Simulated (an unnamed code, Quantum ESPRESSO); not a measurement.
# CaF2 (fluorite): bulk modulus from a few volumes

How stiff is fluorite CaF2 under hydrostatic load? Each row relaxes cell and atoms at a set pressure. The phase is followed to these pressures whether or not it stays the stable one.

Calculated with the unnamed code, PBEsol, PAW files of the set soft_1, cutoff 600 eV, Fermi–Dirac smearing 0.02 eV, k-mesh 9×9×9, no spin polarisation, no spin-orbit coupling.

Reference cell, relaxed at zero pressure with PBEsol (Fm-3m): a = 3.8325 Å, b = 3.8325 Å, c = 3.8325 Å, α = 60.00°, β = 60.00°, γ = 60.00°.

```csv
atom,x,y,z
Ca,0.0000,0.0000,0.0000
F,0.2500,0.2500,0.2500
F,0.7500,0.7500,0.7500
```

```
V (Å³/atom)    V/V0  P (GPa)  E − E0 (meV/atom)
    13.9774  1.0535   −3.993                9.3
    12.6046  0.9500    4.998                9.9
    12.0856  0.9109    9.998               33.9
    11.6611  0.8789   14.993               66.8
    10.7190  0.8079   30.002              196.0
```

V0 = 13.2676 Å³ an atom, where the residual pressure P0 is +0.013 GPa. **Question.** Fit the Birch–Murnaghan law and give the pressure and the energy at V = 11.3023 Å³ an atom, a row left out above.

With the Eulerian strain f = ½[(V0/V)^(2/3) − 1] and F = (P − P0)/[3f(1 + 2f)^(5/2)], the third-order law is the line F = B0 + (3/2) B0 (B′ − 4) f.

| f | F (GPa) |
| --- | --- |
| 0.07641 | 91.69 |
| 0.04493 | 89.63 |
| 0.03209 | 88.78 |
| 0.01738 | 87.76 |
| −0.01707 | 85.31 |

A straight line through the 5 rows: the means are 0.03075 for f and 88.634 for F, Σ(Δx)² = 0.004753 and ΣΔxΔy = 0.3245, so the slope is 0.3245/0.004753 = 68.269 and the intercept 88.634 − (68.269)(0.03075) = 86.535.

Hence B0 = 86.5 GPa and B′ = 4 + (68.3)/(1.5 × 86.5) = 4.53. For the withheld volume f = 0.05640, F = 90.39 GPa and P = 19.99 GPa. The run itself gives 19.99 GPa, so the estimate misses by 0.00 GPa, a rounding's worth.

Integrating the same law gives E − E0 = (9/2) B0 V0 f²[1 + (B′ − 4) f] + P0(V0 − V), with 1 GPa Å³ = 6.2415 meV: 105.8 meV an atom. The run itself gives 105.8 meV, so the estimate misses by 0.0 meV, a rounding's worth.

The same fit over all rows at other levels or in other programs gives B0 = 87 GPa with PBEsol (Quantum ESPRESSO, GBRV).

Measured volume: 13.588 Å³ an atom (doi:10.1107/S1600576714003379, 298 K), so V0 is −2.4 % off. A stiffness follows the volume as d ln B/d ln V = −B′, which moves B0 by about −10 % when it is taken at the measured volume.

The calculation is for a static lattice, while measurements hold thermal and zero-point motion.

Wall times in the study that this comes from, which may hold more runs than are used here (PBEsol, CaF2, 3 atoms, k-mesh 9×9×9), on shared hosts:

| program | run | cutoff | hardware | runs | wall time |
| --- | --- | --- | --- | --- | --- |
| unnamed code | cell relaxation | 600 eV | 4 threads of Arm Neoverse V1 | 1 | 3.1 s |
| unnamed code | cell relaxation and bands | 600 eV | 4 threads of Arm Neoverse V1 | 7 | 3.3 to 4.5 s each |

[Logs are printed without paths, hosts, clocks, repeated set-up lines and the standing remarks that a program may print on its own settings, such as how far it seeks lower states.]

[This study's Quantum ESPRESSO runs used version 7.5.]
